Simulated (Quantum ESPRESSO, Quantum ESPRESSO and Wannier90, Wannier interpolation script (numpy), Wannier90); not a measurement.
# Co: cost and accuracy of the Hall conductivities

Aim: repeat the whole chain for Co with tighter settings, and see what each step buys.

Method: PBE, plane waves, spinors with spin–orbit coupling; Wannier interpolation, in Quantum ESPRESSO and Wannier90.

**What experiment says.** Anomalous Hall conductivity: 480 S/cm (counted along the magnetisation); hexagonal cobalt, as quoted in X. Wang, D. Vanderbilt, J. R. Yates and I. Souza, arXiv:0708.0858 (2007), Table II.

This is a report of a sequence of runs, with most program output left out.

## 1. The starting structure

Symmetry: P6_3/mmc, No. 194, hexagonal system. Conventional cell: a = 2.507 Å, b = 2.507 Å, c = 4.070 Å, α = 90.00°, β = 90.00°, γ = 120.00°. Nearest to Co lie 12 Co at 2.50 to 2.51 Å.

The cell is taken from the Crystallography Open Database. 

## 2. SCF on spinors, Quantum ESPRESSO

Without spin–orbit coupling the anomalous Hall conductivity of a collinear magnet vanishes, so the run uses two-component states. It also sets the energy scale for the windows of the Wannier step. With the coupling on, the direction of the moments lowers the symmetry and decides which components may be finite.

Starting order: parallel moments, majority spin along (0.00, 0.00, 1.00).

Input file scf.in:

```
&control
  calculation = 'scf', prefix = 'w', outdir = './tmp', pseudo_dir = './pseudo'
/
&system
  ibrav = 0, nat = 2, ntyp = 1
  ecutwfc = 72
  occupations = 'smearing', smearing = 'fd', degauss = 0.003675
  nbnd = 55
  noncolin = .true., lspinorb = .true.
  starting_magnetization(1) = 0.176, angle1(1) = 0.0000, angle2(1) = 0.0000
/
&electrons
  conv_thr = 1e-09, mixing_beta = 0.4, mixing_mode = 'plain', electron_maxstep = 100
/
CELL_PARAMETERS angstrom
 2.50740000 0.00000000 0.00000000
 -1.25370000 2.17147210 0.00000000
 0.00000000 0.00000000 4.06990000
ATOMIC_SPECIES
 Co 1.0 Co.upf
ATOMIC_POSITIONS crystal
 Co 0.33333333 0.66666667 0.25000000
 Co 0.66666667 0.33333333 0.75000000
K_POINTS automatic
 8 8 4 0 0 0
```

Started as:

```bash
> OMP_NUM_THREADS=1 mpirun -n 4 pw.x -nk 4 -in scf.in > scf.out
```

Run time: 26 s. Hardware: 4 MPI ranks of Arm Neoverse V1, shared host; 1.7 min of CPU time.

This step gave:

| Property | Result |
| --- | --- |
| Fermi energy | 18.77 eV |
| magnetization | 0, 0, 3.23 μB |
| absolute magnetization | 3.61 μB |

The run ends ferromagnetic, in the typed pattern.

## 3. States on the Wannier mesh

This interface needs every point of a uniform mesh, without symmetry, and many empty states for the outer window.

Input file nscf.in:

```
&control
  calculation = 'nscf', prefix = 'w', outdir = './tmp', pseudo_dir = './pseudo', verbosity = 'low'
/
&system
  ibrav = 0, nat = 2, ntyp = 1
  ecutwfc = 72
  occupations = 'smearing', smearing = 'fd', degauss = 0.003675
  nbnd = 90
  noncolin = .true., lspinorb = .true.
  starting_magnetization(1) = 0.176, angle1(1) = 0.0000, angle2(1) = 0.0000
  nosym = .true., noinv = .true.
/
&electrons
  conv_thr = 1e-09, mixing_beta = 0.4, mixing_mode = 'plain', electron_maxstep = 100, diago_full_acc = .true.
/
CELL_PARAMETERS angstrom
 2.50740000 0.00000000 0.00000000
 -1.25370000 2.17147210 0.00000000
 0.00000000 0.00000000 4.06990000
ATOMIC_SPECIES
 Co 1.0 Co.upf
ATOMIC_POSITIONS crystal
 Co 0.33333333 0.66666667 0.25000000
 Co 0.66666667 0.33333333 0.75000000
K_POINTS crystal
75
 0.0000000000 0.0000000000 0.0000000000 0.01333333
 0.0000000000 0.0000000000 0.3333333333 0.01333333
 0.0000000000 0.0000000000 0.6666666667 0.01333333
 ... (the rest of the uniform mesh)
```

Started as:

```bash
> OMP_NUM_THREADS=1 mpirun -n 4 pw.x -nk 4 -in nscf.in > nscf.out
```

It took 72 s on 4 MPI ranks; 4.8 min of CPU time.

## 4. Overlaps, projections and spin matrices

Overlaps between neighbouring points give spreads and the position operator; the spin matrices serve the spin current.

Input file pw2wan.in:

```
&inputpp
  outdir = './tmp', prefix = 'w', seedname = 'w'
  write_mmn = .true., write_amn = .true., write_spn = .true., spn_formatted = .true.
/
```

Started as:

```bash
> OMP_NUM_THREADS=1 mpirun -n 4 pw2wannier90.x -in pw2wan.in > pw2wannier90.out
```

The job ended after 22 s (4 MPI ranks; 88 s of CPU time).

## 5. Wannier90

The subspace is chosen for smoothness across the zone with the frozen states kept; with no localisation steps the functions are the projections of the trial orbitals on that subspace.

Input file w.win:

```
num_wann = 36
num_bands = 74
exclude_bands = 1-16
dis_win_max = 68.16
dis_froz_max = 20.77
dis_num_iter = 100
dis_conv_tol = 1e-7
dis_mix_ratio = 0.8
num_iter = 0
conv_tol = 1e-6
conv_window = 4
num_print_cycles = 50
guiding_centres = true
spinors = true
spn_formatted = true
write_u_matrices = true
begin projections
f=0.333333,0.666667,0.250000:s;p;d
f=0.666667,0.333333,0.750000:s;p;d
end projections
begin unit_cell_cart
ang
 2.50740000 0.00000000 0.00000000
 -1.25370000 2.17147210 0.00000000
 0.00000000 0.00000000 4.06990000
end unit_cell_cart
begin atoms_frac
Co 0.33333333 0.66666667 0.25000000
Co 0.66666667 0.33333333 0.75000000
end atoms_frac
mp_grid = 5 5 3
begin kpoints
 0.0000000000 0.0000000000 0.0000000000
 0.0000000000 0.0000000000 0.3333333333
 0.0000000000 0.0000000000 0.6666666667
 ... (the rest of the uniform mesh)
end kpoints
```

Started as:

```bash
> OMP_NUM_THREADS=1 mpirun -n 4 wannier90.x w > wannier90.out
```

Numbers from this step:

* gauge-invariant spread: 18.70 Å²
* diagonal spread: 0.005532 Å²
* off-diagonal spread: 15.74 Å²
* total spread: 34.44 Å²

## 6. Sums over the zone

Now the model is summed over the zone. Several meshes show the convergence; the finer ones use the symmetry of the state to skip equivalent points.

A script takes Wannier90's subspace and gauge as they are, with no iterations of its own, and reads the exact spin matrices. Pairs of states closer than 0.02 eV are damped in the spin and orbital sums (the key broadening serves the optics alone). Meshes are rounded to multiples of the Wannier mesh, and the results are averaged over the point group, which imposes its zeros and equalities. Vectors are given as (σ_yz, σ_zx, σ_xy). The axis is that of the majority spin, which the programs print as a positive magnetization (up less down electrons); the magnetic moment of electrons points against their spin, so papers that count along it give the other sign.

Input file berry.in:

```
seed = w
model = wannier90
reduce_mesh = true
fermi_energy = 18.77420
temperature = 100
threads = 4
electrons = 18
moments = -0.000 0.000 1.702  0.000 -0.000 1.702
meshes = 35 35 21  75 75 45  110 110 66
outer_window = 9.58 68.16
frozen_window = 9.58 20.77
broadening = 0.2
plane = -0.5 -0.0 -0.5  1 0 0  0 0 1
plane_points = 61
node_window = 0.2
node_mesh = 14
```

Started as:

```bash
> python berry.py berry.in
```

Wall time 1.9 min (4 threads); peak memory 0.45 GiB.

The model could not be held against a path, so its sums are not taken as properties.

Numbers from this step:

| Property | Result |
| --- | --- |
| least singular value of the projections | 0.2579 |

## 7. Self-consistent run, Quantum ESPRESSO

The chain is run anew with the cutoff, the self-consistent mesh, the Wannier mesh and the top of the frozen window raised together, so their effects aren't told apart.

Starting order: parallel moments, majority spin along (0.00, 0.00, 1.00).

Edit scf.in of step 2 so:

```diff
@@ -5,3 +5,3 @@
   ibrav = 0, nat = 2, ntyp = 1
-  ecutwfc = 72
+  ecutwfc = 82
   occupations = 'smearing', smearing = 'fd', degauss = 0.003675
@@ -24,2 +24,2 @@
 K_POINTS automatic
- 8 8 4 0 0 0
+ 10 10 5 0 0 0
```

Started as:

```bash
> OMP_NUM_THREADS=1 mpirun -n 4 pw.x -nk 4 -in scf.in > scf.out
```

Elapsed: 47 s, on 4 MPI ranks; 3.1 min of CPU time.

Read from the output:

- Fermi energy: 18.73 eV
- magnetization: 0, 0, 3.38 μB
- absolute magnetization: 3.73 μB

The run ends ferromagnetic, in the typed pattern.

Against the run before, the free energy moves by -307 meV an atom.

## 8. Wannier90

Wannier90 is run for this member, with no localisation steps.

Edit w.win of step 5 so:

```diff
@@ -3,4 +3,4 @@
 exclude_bands = 1-16
-dis_win_max = 68.16
-dis_froz_max = 20.77
+dis_win_max = 65.72
+dis_froz_max = 21.73
 dis_num_iter = 100
@@ -30,7 +30,7 @@
 end atoms_frac
-mp_grid = 5 5 3
+mp_grid = 6 6 4
 begin kpoints
  0.0000000000 0.0000000000 0.0000000000
- 0.0000000000 0.0000000000 0.3333333333
- 0.0000000000 0.0000000000 0.6666666667
+ 0.0000000000 0.0000000000 0.2500000000
+ 0.0000000000 0.0000000000 0.5000000000
  ... (the rest of the uniform mesh)
```

Started as:

```bash
> OMP_NUM_THREADS=1 mpirun -n 4 wannier90.x w > wannier90.out
```

Numbers from this step:

```
gauge-invariant spread : 20.08 Å²
diagonal spread        : 0.01480 Å²
off-diagonal spread    : 17.42 Å²
total spread           : 37.51 Å²
```

Interpolated by postw90 (geninterp) along a path through the zone, the model misses the run's bands near the Fermi energy by 6.3 meV r.m.s. (70 meV at most).

## 9. Sums over the zone

The same sums are made on Wannier90's model.

Input file berry.in:

```
seed = w
model = wannier90
reduce_mesh = true
fermi_energy = 18.72958
temperature = 100
threads = 4
electrons = 18
moments = 0.000 -0.000 1.770  -0.000 0.000 1.770
meshes = 36 36 24  72 72 48  108 108 72
outer_window = 9.59 65.72
frozen_window = 9.59 21.73
broadening = 0.2
plane = -0.5 -0.0 -0.5  1 0 0  0 0 1
plane_points = 61
node_window = 0.2
node_mesh = 14
```

Started as:

```bash
> python berry.py berry.in
```

The job ended after 2 min (4 threads; peak memory 0.59 GiB).

The model follows the run's bands within 1.5 eV of the Fermi energy to 6.3 meV r.m.s. and 70 meV at worst, inside the 50 and 400 meV that were set as limits.

On the meshes from coarse to fine the Hall conductivity along the spin axis at 100 K reads -379, -394 and -436 S/cm. The last step changes it by about 10 %.

On the meshes from coarse to fine the spin Hall component z:xy at 100 K reads -106, -116 and -111 (hbar/e) S/cm. The last step changes it by about 5 %.

## 10. Self-consistent run, Quantum ESPRESSO

Starting order: parallel moments, majority spin along (0.00, 0.00, 1.00).

Edit scf.in of step 7 so:

```diff
@@ -5,3 +5,3 @@
   ibrav = 0, nat = 2, ntyp = 1
-  ecutwfc = 82
+  ecutwfc = 96
   occupations = 'smearing', smearing = 'fd', degauss = 0.003675
@@ -24,2 +24,2 @@
 K_POINTS automatic
- 10 10 5 0 0 0
+ 12 12 7 0 0 0
```

Started as:

```bash
> OMP_NUM_THREADS=1 mpirun -n 4 pw.x -nk 4 -in scf.in > scf.out
```

It took 86 s on 4 MPI ranks.

Read from the output:

```yaml
fermi_energy: 18.74 eV
magnetization: 0, 0, 3.32 μB
absolute_magnetization: 3.68 μB
```

The run ends ferromagnetic, in the typed pattern.

Against the run before, the free energy moves by -26 meV an atom.

## 11. Wannier90

Edit w.win of step 8 so:

```diff
@@ -4,3 +4,3 @@
 dis_win_max = 65.72
-dis_froz_max = 21.73
+dis_froz_max = 22.74
 dis_num_iter = 100
@@ -30,3 +30,3 @@
 end atoms_frac
-mp_grid = 6 6 4
+mp_grid = 8 8 4
 begin kpoints
```

Started as:

```bash
> OMP_NUM_THREADS=1 mpirun -n 4 wannier90.x w > wannier90.out
```

This step gave:

| Quantity | Value |
| --- | --- |
| gauge-invariant spread | 20.73 Å² |
| diagonal spread | 0.02228 Å² |
| off-diagonal spread | 18.30 Å² |
| total spread | 39.05 Å² |

## 12. Berry-phase sums

Input file berry.in:

```
seed = w
model = wannier90
reduce_mesh = true
fermi_energy = 18.74222
temperature = 100
threads = 4
electrons = 18
moments = 0.000 -0.000 1.741  -0.000 0.000 1.741
meshes = 40 40 20  80 80 40  120 120 60
outer_window = 9.58 65.72
frozen_window = 9.58 22.74
broadening = 0.2
plane = -0.5 -0.0 -0.5  1 0 0  0 0 1
plane_points = 61
node_window = 0.2
node_mesh = 14
```

Started as:

```bash
> python berry.py berry.in
```

Wall time 2.4 min (4 threads); peak memory 0.87 GiB.

The model could not be held against a path, so its sums are not taken as properties.

Read from the output:

```yaml
least_singular_value_of_the_projections: 0.2568
```

## 13. Results

```json
{"comparison": "none obtained"}
```

In words: Fewer than two runs gave values that stand (979.6 eV, SCF 8×8×4, Wannier 5×5×3: the model could not be checked on a path and 1306.1 eV, SCF 12×12×7, Wannier 8×8×4: the model could not be checked on a path), so the series gives no comparison. In doubt for 1115.7 eV, SCF 10×10×5, Wannier 6×6×4: the spin Hall value (on the coarsest mesh the averaging over the point group removed a part that isn't small against it).

[Logs and program files are shortened in this print: banners, set-up blocks, solver, clock and traceback lines can be left out without a mark of their own.]

[Logs are printed without paths, hosts, clocks, repeated set-up lines and the standing remarks that a program may print on its own settings, such as how far it seeks lower states.]

[Hosts, paths, dates, database ids (printed as entryN), source tags and the programs' standing remarks are cut or masked in the printed files.]

[Where a cell is said to come from a database of computed structures, the database is the Materials Project.]

[Lattice constants of own cells that a recipe calls measured were typed without a cited source.]

[This study's Quantum ESPRESSO runs used version 7.5.]
